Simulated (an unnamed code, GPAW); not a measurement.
# Optical response of a layer of PtS2 (model structure), part 2 of 2

Aim: how much light one layer of PtS2 (model structure) absorbs, and at which energies. The cell was made here by substitution or stacking, whether or not such a phase is known. The cell is first relaxed with the unnamed code.

GPAW 26.7.0; DFT, revPBE, plane-wave PAW (GPAW data sets), scalar-relativistic, RPA, optical limit.

So far: Starting point; Relaxation.

### 3. Ground state

First the ground state: is it a metal or has it a gap?

This step: DFT, revPBE, plane-wave PAW (GPAW data sets), scalar-relativistic, ground state (GPAW 26.7.0).

The cell differs from the one that the last finished run ended in (c 28.499 → 18.531 Å).

gs.py reads:

```python
from ase import Atoms
from ase.dft.bandgap import bandgap
from gpaw import GPAW, PW, FermiDirac

atoms = Atoms(['Pt', 'S', 'S'],
              cell=[[3.593691691818, -0.000000003001, 0.000000000000],
                    [-1.796845843310, 3.112228299984, 0.000000000000],
                    [0.000000000000, 0.000000000000, 18.531000000000]],
              scaled_positions=[[0.333333333333, 0.666666666667, 0.500000000000],
                                [0.000000000000, 0.000000000000, 0.566348532300],
                                [0.666666666667, 0.333333333333, 0.433651467700]],
              pbc=[True, True, False])
atoms.calc = GPAW(mode=PW(450), xc='revPBE', kpts={'size': (7, 7, 1), 'gamma': True},
                  occupations=FermiDirac(0.05), maxiter=150, txt='gs.txt')
print('energy (eV)', atoms.get_potential_energy())
print('Fermi level (eV)', atoms.calc.get_fermi_level())
print('valence electrons', atoms.calc.get_number_of_electrons())
print('gap (eV)', bandgap(atoms.calc, output=None)[0])
print('direct gap (eV)', bandgap(atoms.calc, direct=True, output=None)[0])
atoms.calc.write('gs.gpw')
```

Started as:

```console
OMP_NUM_THREADS=1 python gs.py
```

Numbers of over 12 decimals in the logs are rounded to 6 here.

The program printed:

```text
__  _  _
 | _ |_)|_||  |
 |__||  | ||/\| - 26.7.0

Versions:
  Python: 3.12.14
  ASE:    3.29.0
  Numpy:  2.5.5
  Scipy:  1.18.1
  Libxc:  7.0.0

Input parameters:
  mode=PW(ecut=450.000000),
  kpts=MonkhorstPack(size=(7, 7, 1), gamma=True),
  maxiter=150,
  occupations=Occupations(name='fermi-dirac', width=0.05, fixmagmom=False),
  xc=XC(name='revPBE')

Diagonalizing LCAO Hamiltonian
Converting LCAO to pw mode

       S Pt

            S

Atoms  # Å, Bohr magnetons
|   | symbol |        x |        y |         z |    initial magnetic moments |
| 0 |     Pt | 0.000000 | 2.074819 |  9.265500 | ( 0.0000,  0.0000,  0.0000) |
| 1 |      S | 0.000000 | 0.000000 | 10.495005 | ( 0.0000,  0.0000,  0.0000) |
| 2 |      S | 1.796846 | 1.037409 |  8.035995 | ( 0.0000,  0.0000,  0.0000) |

Unit cell  # Å
| periodic |         x |         y |         z |   lengths |     angles |
|      yes |  3.593692 | -0.000000 |  0.000000 |  3.593692 |  90.000000 |
|      yes | -1.796846 |  3.112228 |  0.000000 |  3.593692 |  90.000000 |
|       no |  0.000000 |  0.000000 | 18.531000 | 18.531000 | 120.000000 |

Number of symmetries: 6
Symmetry operations  # r_c * U_cc + t_c -> r_c
|   | kind |            matrix            |
| 0 |  σ   |  1, 1, 0,  0,-1, 0,  0, 0, 1 |
| 1 |  E   |  1, 0, 0,  0, 1, 0,  0, 0, 1 |
| 2 |  C3  |  0, 1, 0, -1,-1, 0,  0, 0, 1 |
| 3 |  σ   |  0,-1, 0, -1, 0, 0,  0, 0, 1 |
| 4 |  σ   | -1, 0, 0,  1, 1, 0,  0, 0, 1 |
| 5 |  C3  | -1,-1, 0,  1, 0, 0,  0, 0, 1 |

BZ-sampling:
  Number of BZ points: 49
  Number of IBZ points: 8

  Monkhorst-Pack size: [7, 7, 1]
  Monkhorst-Pack shift: [0, 0, 0]

K-points  # in reciprocal-cell coordinates
|   |                                coordinates |     weight |
| 0 | (  0.00000000,   0.00000000,   0.00000000) | 0.02040816 |
| 1 | (  0.14285714,   0.00000000,   0.00000000) | 0.12244898 |
| 2 | (  0.28571429,  -0.14285714,   0.00000000) | 0.12244898 |
| 3 | (  0.28571429,   0.00000000,   0.00000000) | 0.12244898 |
| 4 | (  0.42857143,  -0.14285714,   0.00000000) | 0.24489796 |
| 5 | (  0.42857143,   0.00000000,   0.00000000) | 0.12244898 |
| 6 | (  0.42857143,   0.28571429,   0.00000000) | 0.12244898 |
| 7 | (  0.42857143,   0.42857143,   0.00000000) | 0.12244898 |

Plane wave coefficients: 4502
Cutoff: 450.000000 eV

Spin-components: 1 (collinear spins)
Bands:           20
Projectors:      16
Spin-degeneracy: 2
Datatype:        complex128

Parallelization:
  kpt:    1
  domain: 1
  band:   1

Density:
  Valence electrons: 28.0
  Components: 1
  Grid points: [18 18 96]
  Charge: 0.0  # |e|

Potential:
  Grid points: [18 18 96]

species:
  Pt:
    name:    Platinum
    id:
    Z:       78.0
    valence: 16
    core:    62
    charge:  0.0  # [|e|]
    compensation charges:
      type: gauss
      rc: 0.41  # [Å]
      lmax: 2
    cutoffs:
      filter: 2.26  # [Å]
      core: 2.26  # [Å]
    projectors
    | kind |    occ | energy [eV] | rcut [Å] |
    |   6s |  1.000 |      -5.525 |    1.307 |
    |   5p |  6.000 |     -55.970 |    1.371 |
    |   6p |  0.000 |      -0.816 |    1.371 |
    |   5d |  9.000 |      -6.085 |    1.307 |
    |    s |        |      21.686 |    1.307 |
    |    d |        |      21.126 |    1.307 |

    Using partial waves for Pt as LCAO basis

  S:
    name:    Sulfur
    id:
    Z:       16.0
    valence: 6
    core:    10
    charge:  0.0  # [|e|]
    compensation charges:
      type: gauss
      rc: 0.24  # [Å]
      lmax: 2
    cutoffs:
      filter: 1.77  # [Å]
      core: 1.66  # [Å]
    projectors
    | kind |    occ | energy [eV] | rcut [Å] |
    |   3s |  2.000 |     -17.230 |    0.974 |
    |   3p |  4.000 |      -6.978 |    0.979 |
    |    s |        |       9.981 |    0.974 |
    |    p |        |      20.234 |    0.979 |
    |    d |        |       0.000 |    0.900 |

    Using partial waves for S as LCAO basis

Reference energy: -522106.432426  # eV

eigensolver:
  PPCG
  Converge bands: occupied
  niter=2

density mixing:
  MSR1-Mixer
  Pratt-step length: 0.05
  Maximum mixing coefficient: 0.75
  Old densities: 10
  SVD Regularization: 0.005
  Good broyden scale: 1.0
  Trust region scale: 1.0
  Backstep threshold: 4.0
  History deletion threshold: 6.0
  Fourier metric: weight=20.0, sigma=0.015

occupation numbers:
  Fermi-Dirac:
    width: 0.0500  # eV

poisson solver:
  ecut: 3600.000000  # eV

xc functional:
  name: revPBE with 2 nearest neighbor stencil

convergence criteria:
- Maximum [total energy] change in last 3 cyles: 0.0005 eV / valence electron
- Maximum integral of absolute [dens]ity change: 0.0001 electrons / valence electron
- Maximum integral of absolute [eigenst]ate change: 4e-08 eV^2 / valence electron
maximum number of iterations: 150

SCF iterations
|iter     |      energy | eigst |  dens |
|iter:   1||  -16.080471 | +0.30 |       |
|iter:   2||  -15.546099 | -1.23 | -1.05 |
|iter:   3||  -14.654467 | -0.95 | -1.12 |
|iter:   4||  -14.644393 | -2.42 | -1.61 |
|iter:   5||  -14.635343 | -2.72 | -1.80 |
|iter:   6||  -14.635621c| -3.60 | -2.70 |
|iter:   7||  -14.635762c| -4.02 | -3.18 |
|iter:   8||  -14.635773c| -4.60 | -3.89 |
|iter:   9||  -14.635775c| -5.00 | -4.51c|
|iter:  10||  -14.635775c| -5.47 | -4.86c|
|iter:  11||  -14.635775c| -5.91 | -5.21c|
|iter:  12||  -14.635775c| -6.37 | -5.34c|
|iter:  13||  -14.635776c| -6.82 | -5.90c|
|iter:  14||  -14.635776c| -7.34 | -6.39c|
|iter:  15||  -14.635776c| -7.65c| -6.95c|

Converged in 15 steps
Energy contributions relative to reference atoms: (reference = -522106.432426)

Energy contributions:
  Kinetic:          -4.632972
  Coulomb:           0.624820
  Zero:             -0.337256
  External:          0.000000
  Xc:              -10.290367
  Entropy:          -0.000000
  Spinorbit:         0.000000
  ----------------------------
  Free energy:     -14.635776
  Extrapolated:    -14.635776

dipole moment: (-6.616121, -9.514998, 0.000007)  # |e|*Ang

Fermi level: -1.955
Eigenvalues  # (at kpt = [0.000, 0.000, 0.000])
| band index |      eig [eV] | occ [0-2] |
|          0 |       -55.694 |     2.000 |
|        ... |               |           |
|          6 |        -8.290 |     2.000 |
|          7 |        -7.920 |     2.000 |
|          8 |        -5.677 |     2.000 |
|          9 |        -5.677 |     2.000 |
|         10 |        -3.651 |     2.000 |
|         11 |        -3.490 |     2.000 |
|         12 |        -3.159 |     2.000 |
|         13 |        -3.159 |     2.000 |
|         14 |         0.236 |     0.000 |
|         15 |         0.236 |     0.000 |
|         16 |         2.492 |     0.000 |
|         17 |         2.903 |     0.000 |
|         18 |         3.368 |     0.000 |
|         19 |         3.527 |     0.000 |

Gap: 1.872 eV
Transition (v -> c):
  (s=0, k=2, n=13, [0.29, -0.14, 0.00]) -> (s=0, k=3, n=14, [0.29, 0.00, 0.00])
Direct/indirect transitions are different
Direct gap: 1.999 eV
Transition at: (s=0, k=2, n=13, [0.29, -0.14, 0.00])
vacuum-level: 3.400  # V

--- standard output ---
energy (eV) -14.635776
Fermi level (eV) -1.954782
valence electrons 28.0
gap (eV) 1.872249
direct gap (eV) 1.999314
```

This step gave:

| Property | Result |
| --- | --- |
| energy | -14.64 eV |
| Fermi energy | -1.955 eV |
| gap on the k-mesh | 1.872 eV |
| direct gap on the mesh | 1.999 eV |
| electrons | 28 |

There is a gap, 1.87 eV on this mesh (points off the mesh can give less), so no carriers' term is needed.

### 4. Bands for the response

The response needs many more empty bands than the density does.

This step: DFT, revPBE, plane-wave PAW (GPAW data sets), scalar-relativistic, bands at fixed density (GPAW 26.7.0).

nscf.py reads:

```python
from ase.dft.bandgap import bandgap
from gpaw import GPAW, FermiDirac

calc = GPAW('gs.gpw').fixed_density(kpts={'size': (18, 18, 1), 'gamma': True}, nbands=56, convergence={'bands': 50},
                                    occupations=FermiDirac(0.001), txt='nscf.txt')
print('gap (eV)', bandgap(calc, output=None)[0])
print('direct gap (eV)', bandgap(calc, direct=True, output=None)[0])
print('top band over the Fermi level (eV)', min(calc.get_eigenvalues(kpt=k)[49] for k in range(len(calc.get_ibz_k_points()))) - calc.get_fermi_level())
calc.write('full.gpw', mode='all')
```

Started as:

```console
OMP_NUM_THREADS=1 python nscf.py
```

The program printed:

```text
Diagonalizing LCAO Hamiltonian
Converting LCAO to pw mode
convergence criteria:
- Maximum integral of absolute [eigenst]ate change: 4e-08 eV^2 / valence electron
maximum number of iterations: 150

SCF iterations
|iter     |      energy | eigst |  dens |
|iter:   1||             | +3.45 |       |
|iter:   2||             | +2.05 |       |
|iter:   3||             | +1.11 |       |
|iter:   4||             | -0.00 |       |
|iter:   5||             | -1.03 |       |
|iter:   6||             | -1.92 |       |
|iter:   7||             | -2.70 |       |
|iter:   8||             | -3.42 |       |
|iter:   9||             | -4.08 |       |
|iter:  10||             | -4.74 |       |
|iter:  11||             | -5.37 |       |
|iter:  12||             | -6.01 |       |
|iter:  13||             | -6.64 |       |
|iter:  14||             | -7.20 |       |
|iter:  15||             | -7.67c|       |
SCF steps: 15
  __  _  _
 | _ |_)|_||  |
 |__||  | ||/\| - 26.7.0

Versions:
  Python: 3.12.14
  ASE:    3.29.0
  Numpy:  2.5.5
  Scipy:  1.18.1
  Libxc:  7.0.0

Input parameters:
  mode=PW(ecut=450.000000),
  convergence={'bands': 50},
  gpts=array([18, 18, 96]),
  kpts=MonkhorstPack(size=(18, 18, 1), gamma=True),
  maxiter=150,
  nbands=56,
  occupations=Occupations(name='fermi-dirac', width=0.001, fixmagmom=False),
  parallel={},
  xc=XC(name='revPBE')

--- standard output ---
gap (eV) 1.752817
direct gap (eV) 1.860428
top band over the Fermi level (eV) 18.171458
```

This step gave:

* gap on the k-mesh: 1.753 eV
* direct gap on the mesh: 1.860 eV

### 5. Dielectric function, RPA

Transitions between filled and empty bands, summed over the zone, give the optical response, so mesh, band count and broadening shape it.

The induced potential is part of this response.

This step: DFT, revPBE, plane-wave PAW (GPAW data sets), scalar-relativistic, RPA, optical limit (GPAW 26.7.0).

df.py reads:

```python
from gpaw.response.df import DielectricFunction

df = DielectricFunction('full.gpw', frequencies={'type': 'nonlinear', 'domega0': 0.03, 'omega2': 8},
                        ecut=30,
                        eta=0.15,
                        nbands=50,
                        truncation='2D',
                        txt='df.txt')
for direction in ['x', 'z']:
    df.get_polarizability(xc='RPA', direction=direction, filename=f'df_{direction}.csv')
```

Started as:

```console
OMP_NUM_THREADS=1 python df.py
```

The program printed:

```text
Using integrator: PointIntegrator
NonLinearFrequencyDescriptor(from 0.000 to 75.033 eV, 513 points)
Nonperiodic BCs:  [False False  True]
Using integrator: PointIntegrator
NonLinearFrequencyDescriptor(from 0.000 to 75.033 eV, 513 points)
Nonperiodic BCs:  [False False  True]

Calculating chi0 body with:
    Ground state adapter containing:
    Number of spins: 1
    Number of kpoints: 324
    Number of irreducible kpoints: 37
    Number of completely occupied states: 14
    Number of partially occupied states: 14

    Linear response parametrization:
    q_c: [0.0, 0.0, 0.0]
    Number of frequency points: 513
    Planewave cutoff: 30.0
    Number of bands: 50
    Number of planewaves: 83
    Broadening (eta): 0.15

Integrating chi0 body.

Symmetries of q_c:
    Direct symmetries (Uq -> q): 6
    Indirect symmetries (TUq -> q): 6
In total 12 allowed symmetries.

37 groups of equivalent kpoints. 88.580247% reduction.

Integral kind: spectral function

Calculating chi0 optical extensions with:
    Ground state adapter containing:
    Number of spins: 1
    Number of kpoints: 324
    Number of irreducible kpoints: 37
    Number of completely occupied states: 14
    Number of partially occupied states: 14

    Linear response parametrization:
    Number of frequency points: 513
    Planewave cutoff: 30.0
    Number of bands: 50
    Number of planewaves: 83
    Broadening (eta): 0.15
Integrating chi0 head and wings.

Symmetries of q_c:
    Direct symmetries (Uq -> q): 6
    Indirect symmetries (TUq -> q): 6
In total 12 allowed symmetries.

37 groups of equivalent kpoints. 88.580247% reduction.

Integral kind: spectral function wings
```

Numbers from this step:

| Property | Result |
| --- | --- |
| static polarisability along x | 5.393 Å |
| strongest absorbance peak | 7.077 eV |
| peak absorbance | 14.37 % |

Values under the direct gap are tails of Lorentzian lines. The absorbance of the free sheet, E ∥ x by photon energy; read off at these points:

photon energy (eV), absorbance of the free sheet, E ∥ x (%) and a bar:
```
     0.00        0.0 
     0.50        0.0 
     1.00        0.2 
     1.50        0.9 ##
     2.00        8.9 ###################
     2.28       12.2 ##########################
     2.50       11.2 #######################
     3.00       11.1 #######################
     3.50        9.2 ###################
     4.00        8.7 ##################
     4.50        6.7 ##############
     5.00        4.6 ##########
     5.50        6.0 #############
     6.00        5.6 ############
     6.50        9.6 ####################
     7.00       14.2 ##############################
     7.10       14.3 ##############################
     7.50       11.7 ########################
     8.00        8.4 ##################
     8.50        6.4 #############
     9.00        4.7 ##########
     9.50        4.2 #########
    10.00        5.5 ###########
    10.50        5.7 ############
    11.00        6.4 #############
    11.50        7.3 ###############
    12.00        9.2 ###################
    12.18        9.4 ####################
    12.50        9.1 ###################
    13.00        8.4 ##################
    13.50        6.7 ##############
    14.00        6.2 #############
    14.50        5.0 ###########
    15.00        5.2 ###########
    15.50        5.4 ###########
    16.00        5.3 ###########
    16.50        5.2 ###########
    17.00        4.8 ##########
    17.50        4.3 #########
    18.00        3.7 ########
```

The Im polarisability per area has structure finer than the step of the table below, so its rows give means over 0.5 eV, whole bins alone (the curve runs from 0 to 18.2 eV). Peaks (eV: height): E ∥ x 2.24: 9.73, 7.04: 3.76; E ∥ z 4.29: 0.0717, 6.60: 0.142, 13.08: 0.224, 14.49: 0.234.

Values under the direct gap are tails of Lorentzian lines. Table of Im polarisability per area by photon energy; means over each step:

| photon energy (eV) | E ∥ x (Å) | E ∥ z (Å) |
| --- | --- | --- |
| 0.5 | 0.113 | 7.6e-4 |
| 1.0 | 0.313 | 0.00184 |
| 1.5 | 1.08 | 0.00464 |
| 2.0 | 6.92 | 0.0222 |
| 2.5 | 8.07 | 0.0505 |
| 3.0 | 6.46 | 0.0484 |
| 3.5 | 4.75 | 0.0467 |
| 4.0 | 3.74 | 0.0614 |
| 4.5 | 2.52 | 0.0481 |
| 5.0 | 1.54 | 0.0157 |
| 5.5 | 1.75 | 0.0203 |
| 6.0 | 1.64 | 0.0596 |
| 6.5 | 2.61 | 0.126 |
| 7.0 | 3.62 | 0.104 |
| 7.5 | 2.84 | 0.0993 |
| 8.0 | 1.86 | 0.118 |
| 8.5 | 1.24 | 0.121 |
| 9.0 | 0.887 | 0.119 |
| 9.5 | 0.738 | 0.125 |
| 10.0 | 0.868 | 0.102 |
| 10.5 | 0.907 | 0.108 |
| 11.0 | 0.958 | 0.127 |
| 11.5 | 1.08 | 0.131 |
| 12.0 | 1.33 | 0.128 |
| 12.5 | 1.26 | 0.151 |
| 13.0 | 1.12 | 0.210 |
| 13.5 | 0.866 | 0.188 |
| 14.0 | 0.726 | 0.208 |
| 14.5 | 0.586 | 0.227 |
| 15.0 | 0.575 | 0.199 |
| 15.5 | 0.579 | 0.177 |
| 16.0 | 0.551 | 0.182 |
| 16.5 | 0.523 | 0.198 |
| 17.0 | 0.463 | 0.238 |
| 17.5 | 0.406 | 0.290 |

Re polarisability per area against photon energy:

| photon energy (eV) | E ∥ x (Å) | E ∥ z (Å) |
| --- | --- | --- |
| 0 | 5.39 | 0.346 |
| 1 | 6.19 | 0.352 |
| 2 | 10.1 | 0.378 |
| 3 | 0.524 | 0.344 |
| 4 | -0.820 | 0.345 |
| 5 | -0.193 | 0.339 |
| 6 | 0.685 | 0.420 |
| 7 | 0.0229 | 0.337 |
| 8 | -1.62 | 0.357 |
| 9 | -0.956 | 0.346 |
| 10 | -0.316 | 0.331 |
| 11 | -0.203 | 0.358 |
| 12 | -0.289 | 0.375 |
| 13 | -0.736 | 0.391 |
| 14 | -0.738 | 0.373 |
| 15 | -0.576 | 0.332 |
| 16 | -0.579 | 0.369 |
| 17 | -0.579 | 0.420 |
| 18 | -0.561 | 0.379 |

### 6. Summary of results

```
static polarisability along x : 5.39 Å
strongest absorbance peak     : 7.08 eV
peak absorbance               : 14.4 %
```

At this level (revPBE, RPA) the PtS2 sheet has a static in-plane polarisability of 5.39 Å and absorbs 12.2 % of green light at normal incidence. In the base run the highest peak of the absorbance is 14.4 % of normally incident light, at 7.08 eV (E ∥ x, up to 18 eV). On the mesh the gap is 1.75 eV and the least direct gap 1.86 eV, so on this mesh the band edges lie at different points. Excitons and phonon-assisted transitions are missing; revPBE gaps are as a rule too small, which pulls the onset down and the polarisability up. Spin-orbit coupling is left out although heavy atoms are present. The sum runs over mesh points, so small or evenly spaced maxima can still be ripples of the mesh. The curves end at 18 eV, about where the summed bands run out. GPAW gives the polarisability directly, with the Coulomb interaction cut off across the sheet. In this version of GPAW the matrix elements of the optical limit are incomplete, which can lower ε − 1 by up to a tenth where first-row anions or d states rule, and shift it by more in d metals.

[Machine, clock and banner lines and Python warnings are left out of the logs.]

[Logs are printed without paths, hosts, clocks, repeated set-up lines and the standing remarks that a program may print on its own settings, such as how far it seeks lower states.]

[Hosts, paths, dates, database ids (printed as entryN), source tags and the programs' standing remarks are cut or masked in the printed files.]
